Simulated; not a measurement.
# GaN (F-43m): Zn_Ga, q = 0, part 2 of 2

One charge state (0) of a substitutional impurity in GaN (F-43m), run in a cell of 54 host atoms with 1 Ga taken out and 1 Zn put in.

Plane-wave PAW DFT, r2SCAN; relaxation and single points of a defect supercell.

So far: The structure; Relaxation, r2SCAN.

### 3. Levels and charges at this geometry

Level of this step: plane-wave PAW DFT, r2SCAN; single point of a neutral defect supercell on the structure relaxed with r2SCAN; PAW set soft_1.

This run also reports how far each state near the gap is spread, and the spin density at the nuclei.

Contents of q0_M1.point/input.yaml:

```yaml
crystal:
  checkpoint: "../q0_M1.relax.run"
  host: checkpoint
basis:
  ecutwfc: 500
  xc_grid: 2
hamiltonian:
  xc: r2scan
  pseudopotentials: { kind: paw, paw: { folder: soft_1 } }
kpoints:
  mp_grid: { grid: [2, 2, 2], shift: [0.5, 0.5, 0.5] }
magnetization:
  spin_polarized: true
  initial_magnetization: 1
  spin_locking: { lock_magnetization: hard }
scf:
  occupations: { method: fixed }
  max_iter: 80
output:
  forces: true
  eigenvalues: true
  charged_corrections:
    epsilon: 6.0
    static_epsilon: 10.56
    defect_position: [0.333333, 0.666667, 0.666667]
  eigenstates: { localisation: true }
  populations: true
  efg: {}
checkpoint:
  read: "../q0_M1.relax.run"
  write: "../q0_M1.point.run"
  compress: false
  write_wavefunctions: false
  write_every: 100000
```

Started as:

```sh
$ dft run input.yaml --threads 4 --pin off --max-ram 15073MiB --backend cpu --events-out ev --progress --plain --runs-dir out
```

Numbers of over 12 decimals in the logs are rounded to 6 here.

What it wrote:

```text
[...]
crystal.checkpoint: the structure is that of <dir>, a `relax` run, at its step 9: its result, under r2scan at a charge of 0 e; 54 atoms read, 0 with a starting moment; crystal.structure_sha256 for this input is
[...]
Crystal: 54 atoms, lattice volume = 614.353 Å³
Basis set: ecut = 500 eV, 15593 PW (Γ), exchange–correlation on 144×144×144 points (8 copies of the dense FFT grid, shifted against one another)
Bands: 297, of which v1, the nominal top of the filled ones, is band 243 counted from 1 (242 counted from 0)
Symmetry: 1 space group operations
[...]
k-points: 4 of 8 (time reversal used)
[...]
Stability of the state it starts from, as read at its close in the collinear treatment: not read, because the mixer in use, unlike msr1, does not test its closes by its own steps (another_mixer); its run was given moments
Starting moments: Σ|m| = 1 μB on 54 of 54 sites; this step starts from the density that it was given
[...]
SCF iter   1: F=—  HF=-112294.957547 eV  |F-HF|=—  |Δ(HF+E_count)|=         —  Δρ=7.67e-7 (↑5.68e-7 ↓7.67e-7)  dr2=7.43e-9  dr2_τ=2.14e-11  dr2_m=1.61e-10  M=1.000 μB ∫|m|=1.218 μB  β_m=1.20  ethr=4.85e-12  ⟨swp⟩=3.0  Hψ=5862  notcnv=0
[...]
SCF iter   2: F=-112294.957547 eV  HF=-112294.957547 eV  |F-HF|=8.73e-10  |Δ(HF+E_count)|=  2.91e-11  Δρ=5.72e-7 (↑4.77e-7 ↓5.72e-7)  dr2=4.90e-9  dr2_τ=1.12e-11  dr2_m=3.58e-11  M=1.000 μB ∫|m|=1.218 μB  ethr=1.53e-12  ⟨swp⟩=2.0  Hψ=4256  notcnv=0
SCF 1 converged in 2 iterations: F = -112294.957547 eV  dr2 = 4.90e-9
[...]
this state was not tested for a lower state beside it, because the mixer in use, unlike msr1, does not test its closes by its own steps (another_mixer; see scf.mixing.algorithm and scf.lower_state_search)
SCF converged after 2 iterations
Magnetization: 1.0000 μB (243.0000 up, 242.0000 down)
Absolute magnetization: 1.2204 μB (∫|ρ↑−ρ↓|, with the PAW one-centre terms)
[...]
Per-site moments (μB) at R_I (Å): [(0.000171111, 0.803374), (0.00743378, 0.803834), (0.000154346, 0.803056), [... 51 left out ...]
Free energy (F): -112294.957547 eV
[...]
Internal energy: -112294.957547 eV  (E = F + TS)
E sigma→0 (E₀):  -112294.957547 eV
Fermi energy:    9.530761 (↑ 9.367167, ↓ 9.530761) eV
[...]
--- Forces (eV/Å), atoms counted from 1 ---
  atom   1  Ga     0.00005103    -0.00024795    -0.00016270
  atom   2  N     -0.00003103    -0.00009772    -0.00011658
  [... 2 atoms left out ...]
  atom   5  Ga     0.00002597    -0.00006371    -0.00059589
  [... 7 atoms left out ...]
  atom  13  Ga    -0.00000191    -0.00037572    -0.00015579
  [... 3 atoms left out ...]
  atom  17  Ga     0.00029562    -0.00004729    -0.00023722
  atom  18  N     -0.00020317    -0.00007137     0.00015764
  [... 2 atoms left out ...]
  atom  21  Ga     0.00041764    -0.00012309    -0.00033891
  [... 8 atoms left out ...]
  atom  30  N     -0.00044099    -0.00012030     0.00018204
  [... 2 atoms left out ...]
  atom  33  Ga    -0.00012403    -0.00021551    -0.00028254
  atom  34  N     -0.00049509    -0.00007010     0.00015944
  atom  35  Zn     0.00051825    -0.00002271    -0.00054064
  atom  36  N     -0.00030153    -0.00024191    -0.00007185
  [... 18 atoms left out ...]
  max |Σ_I F_I| component: 7.95e-3 eV/Å
--- PAW observables at the nuclei: V_zz in 10²¹ V/m², potentials from the cell's mean, atoms counted from 1 ---
  [... 8 lines on atoms farther from the defect left out ...]
  atom   5  Ga V_zz =    -1.311181   η = 0.9675   by run symmetry: allowed
            electrostatic potential = -4135.172768 V   contact ρ = 191345.664558 e/Å³   contact ρ_s (e/Å³): all electrons -0.411593, valence -0.407190
  [... 14 lines on atoms farther from the defect left out ...]
  atom  13  Ga V_zz =    -1.487040   η = 0.3652   by run symmetry: allowed
[...]
atom  17  Ga V_zz =    -1.772058   η = 0.1019   by run symmetry: allowed
[...]
atom  18  N  V_zz =    -0.872623   η = 0.8806   by run symmetry: allowed
[...]
atom  21  Ga V_zz =    -1.325796   η = 0.8156   by run symmetry: allowed
[...]
atom  30  N  V_zz =    +1.165393   η = 0.6125   by run symmetry: allowed
[...]
atom  33  Ga V_zz =    -1.801564   η = 0.1355   by run symmetry: allowed
[...]
atom  34  N  V_zz =    -0.885141   η = 0.7362   by run symmetry: allowed
[...]
atom  35  Zn V_zz =    -3.772591   η = 0.5367   by run symmetry: allowed
[...]
atom  36  N  V_zz =    -2.253631   η = 0.1640   by run symmetry: allowed
[...]
--- Band table (eV; the first three rows and the last of 8) ---
[...]
[... further k-points left out ...]
--- Löwdin populations: 54 sites ---
  site symbol       q [e]    m [muB]
     0     Ga     12.1638    -0.0017
     1      N      5.8029     0.0099
  [... 2 atoms left out ...]
     4     Ga     12.1808    -0.0097
  [... 7 atoms left out ...]
    12     Ga     12.1795    -0.0090
  [... 3 atoms left out ...]
    16     Ga     12.1782    -0.0087
    17      N      5.9172     0.1606
  [... 2 atoms left out ...]
    20     Ga     12.1808    -0.0093
  [... 8 atoms left out ...]
    29      N      5.8996     0.2029
  [... 2 atoms left out ...]
    32     Ga     12.1783    -0.0083
    33      N      5.9205     0.1525
    34     Zn     10.4658     0.0220
    35      N      5.9600     0.0580
  [... 18 atoms left out ...]
  spilling = 0.001936 (of n_electrons = 485.000000)
```

Wall time 2.1 min (4 threads of Arm Neoverse V1, shared host); peak memory 4.7 GiB.

States next to the filling edge at the first k-point, on the run's own zero (eigenstates.tsv). The participation number counts the atoms that a state is spread over, of 54; bands count from 0.

```csv
spin,band,energy (eV),occupation,participation,largest share on,share
down,236,8.763,1.00,29.7,N36,0.07
down,237,8.772,1.00,29.5,N36,0.07
down,238,8.964,1.00,8.3,N36,0.29
down,239,9.030,1.00,27.0,N34,0.08
down,240,9.045,1.00,27.1,N30,0.09
down,241,9.531,1.00,15.9,N34,0.15
down,242,9.563,0.00,14.8,N30,0.18
down,243,12.256,0.00,53.1,N2,0.02
down,244,14.017,0.00,53.0,Ga37,0.02
down,245,14.078,0.00,50.2,Ga15,0.03
down,246,14.079,0.00,50.2,Ga27,0.03
up,237,8.691,1.00,29.8,N36,0.07
up,238,8.887,1.00,24.3,N30,0.12
up,239,8.903,1.00,12.0,N36,0.23
up,240,8.919,1.00,26.6,N34,0.10
up,241,9.335,1.00,30.5,N30,0.08
up,242,9.367,1.00,26.9,N34,0.09
up,243,12.232,0.00,53.2,N2,0.02
up,244,14.002,0.00,53.1,Ga37,0.02
up,245,14.074,0.00,50.4,Ga3,0.03
up,246,14.075,0.00,50.3,Ga45,0.03
up,247,14.076,0.00,50.3,Ga7,0.03
```

Valence electrons by atom (Löwdin), nearest atoms first, with the excess over far atoms of the same element, which can also hold differences between inequivalent host sites (the log counts sites from 0):

```csv
atom,distance from the centre (Å),electrons,excess
Zn35,0.03,10.466,-
N18,2.00,5.917,0.116
N34,2.01,5.921,0.120
N36,2.01,5.960,0.159
N30,2.01,5.900,0.099
Ga17,3.17,12.178,0.014
Ga5,3.17,12.181,0.017
Ga33,3.17,12.178,0.014
```

The largest moments in the atoms' spheres: N30 0.14, N18 0.11, N34 0.11, N42 0.06, N20 0.05, Zn35 0.05 μB.

Contact couplings A = (2/3) μ0 ge μB gN μN ρs / (2S h), for each element's most abundant magnetic isotope:

```csv
atom,isotope,distance from the centre (Å),contact spin density (e/Å³),A (MHz)
Ga47,69Ga,3.18,-0.442,-70.5
Ga25,69Ga,3.17,-0.432,-68.8
Ga5,69Ga,3.17,-0.412,-65.6
Ga21,69Ga,3.17,-0.395,-62.9
Ga13,69Ga,3.17,-0.346,-55.1
Ga51,69Ga,3.18,-0.340,-54.1
Ga29,69Ga,3.17,-0.334,-53.3
Ga17,69Ga,3.17,-0.282,-45.0
Ga33,69Ga,3.17,-0.272,-43.4
Zn35,67Zn,0.03,-0.946,-39.3
```

From the caveats of place-levels on the r2SCAN run of this state at a 2×2×2 shifted mesh, each cut to its opening words:

- charge 0 (1 μB): filled levels lie above empty ones at the fixed electron count
- charge 0 (1 μB): flagged: stability check not made

### 4. Summary of results

* charge: 0
* total moment: 1.00 μB, locked in the input
* energy gained in the first finished relaxation of this state as set up: 1.29 eV, from the randomly displaced start
* largest displacement from the ideal sites: 0.06 Å
* neighbours of Zn35: N 1.98, N 2.01, N 2.01, N 2.02, Ga 3.16, Ga 3.16, Ga 3.16, Ga 3.17, Ga 3.17, Ga 3.17, Ga 3.18, Ga 3.18, Ga 3.18, Ga 3.19 Å
* move of Zn35 off its site: 0.02 Å
* states at the filling edge: highest filled above lowest empty
* largest moment in an atom's sphere: 0.14 μB on N30

**Reading.** At charge 0 the cell relaxes by 1.29 eV from its start (a figure that depends in part on that start) in its first finished relaxation; after the last one (r2SCAN) atoms stand up to 0.06 Å from the ideal sites. place-levels (r2SCAN) holds charge 0 at 1 μB, and puts (+1/0) at 0.00 eV (with band filling) and (0/−1) at 0.28 eV above the valence top, with a gap of 2.17 eV. The energy fell by 1.289 eV from the randomly displaced start; against the sites as typed, N30 ends farthest off, by 0.06 Å, once the mean shift is taken out. Under r2SCAN at a 2×2×2 shifted mesh, the highest filled level lies above the lowest empty one, over k-points or spin channels, which fixed occupations don't describe. Limits: r2SCAN makes the gap too small and tends to spread out bound carriers.

[Logs are printed without paths, hosts, clocks, repeated set-up lines and the standing remarks that a program may print on its own settings, such as how far it seeks lower states.]

[Hosts, paths, dates, database ids (printed as entryN), source tags and the programs' standing remarks are cut or masked in the printed files.]

[A defect's name tells the site on which it was built; relaxed atoms can leave that site.]

[For some hosts the program warned that the k-mesh of the response run may be too coarse for force constants and the static dielectric constant; such warnings are not shown here.]
